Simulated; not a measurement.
# Angle-resolved view of the (111) face of rock-salt YSe (12-atom slab), part 4 of 4

Wanted: the bands by layer, the work function or ionisation potential, and valence spectra of the (111) face of rock-salt YSe (12-atom slab).

DFT, LDA, plane-wave PAW, default files, scalar-relativistic.

So far, work function, upper face (eV): step 2 (bands by layer) 5.28.

## (4) Other settings

This step: DFT, LDA, plane-wave PAW, default files, scalar-relativistic; changed: scf.lower_state_search = "light", hamiltonian.pseudopotentials = {"kind": "paw", "source": "dft"}.

System of this step: YSe. The cell holds 12 atoms: 6 Se and 6 Y. Cell: a = 4.033 Å, b = 4.033 Å, c = 32.109 Å, α = 90.0°, β = 90.0°, γ = 60.0°. It derives from YSe. How the cell was made: stoichiometric; faces unlike. Regions: L1, 1 atom (1 Se); L2, 1 atom (1 Y); L3, 1 atom (1 Se); mid, 2 atoms (1 Y and 1 Se); rest, 7 atoms (4 Y and 3 Se). Vacuum lies along c.

Some settings are changed to see whether the read-outs move.

Contents of input.yaml:

```yaml
crystal:
  lattice:
    - [4.0326299731, 0.0, 0.0]
    - [2.0163149866, 3.4923600008, 0.0]
    - [0.0, 0.0, 32.1094572185]
  atoms:
    - { symbol: Se, position: [0.0, 0.0, 0.7726280576] }
    - { symbol: "Y", position: [0.6666666667, 0.6666666667, 0.7296265486] }
    - { symbol: Se, position: [0.3333333333, 0.3333333333, 0.6735812284] }
    - { symbol: "Y", position: [0.0, 0.0, 0.6214246039] }
    - { symbol: Se, position: [0.6666666667, 0.6666666667, 0.5726601546] }
    - { symbol: "Y", position: [0.3333333333, 0.3333333333, 0.5232520417] }
    - { symbol: Se, position: [0.0, 0.0, 0.4726528446] }
    - { symbol: "Y", position: [0.6666666667, 0.6666666667, 0.423092084] }
    - { symbol: Se, position: [0.3333333333, 0.3333333333, 0.37182014] }
    - { symbol: "Y", position: [0.0, 0.0, 0.320548196] }
    - { symbol: Se, position: [0.6666666667, 0.6666666667, 0.269276252] }
    - { symbol: "Y", position: [0.3333333333, 0.3333333333, 0.218004308] }
kpoints:
  mp_grid: { grid: [6, 6, 1] }
scf:
  occupations: { method: fermi_dirac, width: 0.02 }
  n_extra_bands: 16
  lower_state_search: light
hamiltonian:
  xc: lda
  pseudopotentials: { kind: paw, source: dft }
output:
  forces: true
  write_potential: true
  volumetric_format: []
  dos:
    projected: true
    de: 0.05
    e_range: [-30, 12]
    method: { smearing: { sigma: 0.12, scheme: gaussian } }
efield:
  axis: 3
  dipole_correction: true
```

On the command line:

```
> dft run input.yaml --threads 8 --pin off --max-ram 20480MiB --backend cpu --events-out ev --progress --plain --runs-dir out
```

Numbers of over 12 decimals in the logs are rounded to 6 here.

What it wrote:

```text
[...]
Crystal: 12 atoms, lattice volume = 452.210 Å³
Basis set: ecut = 580 eV, 14281 PW (Γ)
Bands: 97, of which v1, the nominal top of the filled ones, is band 81 counted from 1 (80 counted from 0)
Symmetry: 6 space group operations
[...]
k-points: 7 of 36 (time reversal used)
[...]
SCF iter   1: F=—  HF=-54798.923989 eV  |F-HF|=—  |Δ(HF+E_count)|=         —  Δρ=2.19e-2  dr2=2.20e1  ethr=3.10e-3  p=-0.000 e·Å  D=-8.42e-7 V/Å  ΔV_dip=0.00 eV  dr2_dipole=2.00e1  V_vac-E_F(+/−)=5.50/5.50 eV  ⟨swp⟩=7.3  Hψ=2662  notcnv=0  defer=7
[...]
SCF iter  13: F=-54797.142492 eV  HF=-54797.142492 eV  |F-HF|=4.59e-8  |Δ(HF+E_count)|=   1.17e-7  Δρ=4.03e-6  dr2=9.46e-8  ethr=6.17e-11  p=-0.117 e·Å  D=-4.70e-2 V/Å  ΔV_dip=1.51 eV  dr2_dipole=2.19e-9  V_vac-E_F(+/−)=5.28/3.77 eV  ⟨swp⟩=22.6  Hψ=6288  notcnv=0
[...]
SCF 1 converged in 13 iterations: F = -54797.142492 eV  dr2 = 9.46e-8
[...]
SCF converged after 13 iterations
Free energy (F): -54797.142492 eV
[...]
Internal energy: -54797.133016 eV  (E = F + TS)
E sigma→0 (E₀):  -54797.137754 eV
Entropy (-TS):   -0.009476 eV (-0.790 meV/atom)
Fermi energy:    6.359591 eV
Dipole field:    D = -0.047004 V/Å  (p = -0.117466 e·Å, saw-weighted, corrected)
Work function:   Φ+ = 5.2814 eV   Φ− = 3.7711 eV
[...]
--- Forces (eV/Å), atoms counted from 1 ---
  atom   1  Se    -0.00000000     0.00000000     0.00869847
  atom   2  Y      0.00000000     0.00000000     0.00784539
  atom   3  Se     0.00000000    -0.00000000    -0.01106045
  atom   4  Y      0.00000000    -0.00000000     0.00412954
  atom   5  Se    -0.00000000     0.00000000    -0.00497998
  atom   6  Y      0.00000000     0.00000000    -0.00825032
  atom   7  Se     0.00000000     0.00000000     0.00354475
  atom   8  Y     -0.00000000     0.00000000    -0.03308085
  atom   9  Se     0.00000000     0.00000000     0.04946929
  atom  10  Y      0.00000000     0.00000000    -0.47287081
  atom  11  Se     0.00000000    -0.00000000    -0.10629909
  atom  12  Y      0.00000000     0.00000000     0.56289715
  max |Σ_I F_I| component: 4.31e-5 eV/Å
--- Band table (eV; the first three rows and the last of 7) ---
  k-point 0: bands = [... 77 lower, 4.3248, 5.3560, 6.1316, 6.1316, 6.2295, 6.3725, 6.5742, 6.5742, ... 12 higher]
  k-point 1: bands = [... 77 lower, 4.1829, 5.3285, 5.5832, 6.0197, 6.5140, 6.5897, 6.7416, 6.9381, ... 12 higher]
  k-point 2: bands = [... 77 lower, 4.1035, 4.6658, 5.3057, 6.0009, 6.1493, 6.8706, 7.2021, 7.6388, ... 12 higher]
  k-point 6: bands = [... 77 lower, 4.0690, 6.3298, 6.5261, 6.7520, 6.7949, 6.8865, 7.2367, 7.4305, ... 12 higher]
```

Run time: 11 s. Hardware: 8 threads of Arm Neoverse V2, shared host; peak memory 2.3 GiB; 87 s of CPU time.

This step gave:

```yaml
free_energy: -54797.1425 eV
energy_at_zero_smearing: -54797.1378 eV
smearing_term_ts: 0.009476 eV
fermi_energy: 6.360 eV
symmetry_operations: 6
share_of_occupied_states_in_no_projected_shell: 0.0029 of the occupied states in the window
dos_at_the_fermi_level: 5.168 states/eV/cell
work_function_lower_face: 3.772 eV
```

Maxima picked by a test of local sharpness, so broad peaks and shoulders can be missing; peaks within 0.45 eV of a curve's cut are left out. Valence peaks, by row:

| photon energy (eV) | binding energy (eV) | height (% of the maximum within 13 eV) | main shell | its share (%) |
| --- | --- | --- | --- | --- |
| 21.2 | 4.65 | 100 | Se 4p | 58.43 |
| 21.2 | 3.4 | 47.01 | Se 4p | 64.26 |
| 21.2 | 2.35 | 82.35 | Se 4p | 70.38 |
| 21.2 | 0.45 | 28.24 | Y 4d | 90.52 |
| 150 | 23.35 | 438.1 | Y 4p | 98.78 |
| 150 | 14.3 | 61.17 | Se 4s | 85.35 |
| 150 | 12.5 | 79.87 | Se 4s | 90.74 |
| 150 | 4.6 | 77.38 | Se 4p | 59.49 |
| 150 | 3.35 | 51.7 | Se 4p | 67.25 |
| 150 | 2.35 | 100 | Se 4p | 72.84 |
| 150 | 0.45 | 19.14 | Y 4d | 85.13 |
| 900 | 23.5 | 725 | Y 4p | 99.2 |
| 900 | 14.4 | 70.85 | Se 4s | 88.84 |
| 900 | 12.5 | 39.56 | Se 4s | 91.63 |
| 900 | 4.7 | 100 | Se 4p | 75.72 |
| 900 | 2.35 | 64.17 | Se 4p | 81.33 |
| 900 | 0.5 | 18.59 | Y 4d | 80.25 |
| 1487 | 23.5 | 837.1 | Y 4p | 99.27 |
| 1487 | 14.4 | 86.07 | Se 4s | 92.25 |
| 1487 | 12.5 | 41.37 | Se 4s | 93.97 |
| 1487 | 4.7 | 100 | Se 4p | 81.62 |
| 1487 | 2.35 | 56.82 | Se 4p | 84.93 |
| 1487 | 0.5 | 15.09 | Y 4d | 73.56 |
| 5415 | 23.55 | 1123 | Y 4p | 99.25 |
| 5415 | 14.4 | 191.4 | Se 4s | 97.07 |
| 5415 | 12.5 | 70.11 | Se 4s | 97.43 |
| 5415 | 4.7 | 100 | Se 4p | 90.04 |
| 5415 | 2.35 | 46.08 | Se 4p | 88.08 |
| 5415 | 0.5 | 9.582 | Y 4d | 44.51 |

Spectra as before, but with a recipe of its own (widths, and in some runs the light), which changes peak heights and what is resolved: Gaussian 0.6 eV, Lorentzian 0.05 eV plus 0 times the binding energy, linear light, analyser at 54.7°, emission 45° from the normal, Fermi edge at 20 K; some photon energies differ too.

The two runs compared:

```
                               quantity  this run  base run  difference
         work function, upper face (eV)     5.281    5.2813     -3.0e-4
         work function, lower face (eV)    3.7725    3.7732     -7.0e-4
DOS at the Fermi level (states/eV/cell)    5.1677    5.1693    -0.00160
```

The work function move by 0.00 eV at most against the base run, so this change doesn't matter for them.

## (5) What came out

```json
{
 "work function": "5.28 eV (other face 3.77 eV)",
 "states held at the top": "-2.04 eV at Γ (76 % in the top region); -2.26 eV at M (95 % in the top region); -2.29 eV at K (95 % in the top region); -2.53 eV at M (84 % in the top region)",
 "Y 4d centre of the filled part above −10 eV, from the plotted curve, middle": "-3.28 eV",
 "Se core shifts among the listed atoms, from the last listed one": "-1.68 to +0.00 eV",
 "Y core shifts among the listed atoms, from the last listed one": "+0.00 to +0.24 eV"
}
```

What this shows: The Fermi level of the (111) face of rock-salt YSe (12-atom slab) lies 5.28 eV (other face 3.77 eV) below the vacuum. 5 levels of weight over 0.3 between −3.0 and 1.4 eV at the labelled points keep to the outer layers (over 60 % in the top region, under 6 % in the middle), as surface states do; of these the nearest to the zero is at -2.04 eV (Γ). Core shifts: Se -1.68 to +0.00 eV; Y +0.00 to +0.24 eV. Among the sites run, the most bound Se 3d level is that of Se25 (middle), bonded to 6 Y; the least bound, 1.68 eV shallower, that of Se1 (layer 1), bonded to 3 Y. Electronegativity alone would give the other order, so something outweighs it here, such as the screening of the hole. Among the sites run, the most bound Y 3d level is that of Y5 (layer 2), bonded to 6 Se; the least bound, 0.24 eV shallower, that of Y21 (middle), bonded to 6 Se. At 21.2 eV the valence spectrum has its highest listed peaks within 10.8 eV at 2.4 eV (Se 4p) and 4.7 eV (Se 4p). At 1486.7 eV the valence spectrum has its highest listed peaks within 13 eV at 2.4 eV (Se 4p), 4.7 eV (Se 4p) and 12.5 eV (Se 4s), and the deeper Y 4p line at 23.5 eV is higher still (without the spin–orbit splitting that a measurement shows). The shell named is the one with most of the intensity, cross sections included, not always the one with most states there. In the main run, from 1486.7 eV towards hard X-rays the Se 4s share grows by 16 points, as its cross section falls more slowly with photon energy than those of the shells it gains on. The program warns of density or levels in the vacuum in some of these runs, so vacuum levels and energy differences can be a little off.

[Logs are printed without paths, hosts, clocks, repeated set-up lines and the standing remarks that a program may print on its own settings, such as how far it seeks lower states.]

[Hosts, paths, dates, database ids (printed as entryN), source tags and the programs' standing remarks are cut or masked in the printed files.]

[Maps of the electrostatic potential energy from the program leave out the sawtooth potential of an applied field or a dipole correction, so their vacuum need not be flat; work functions include it.]
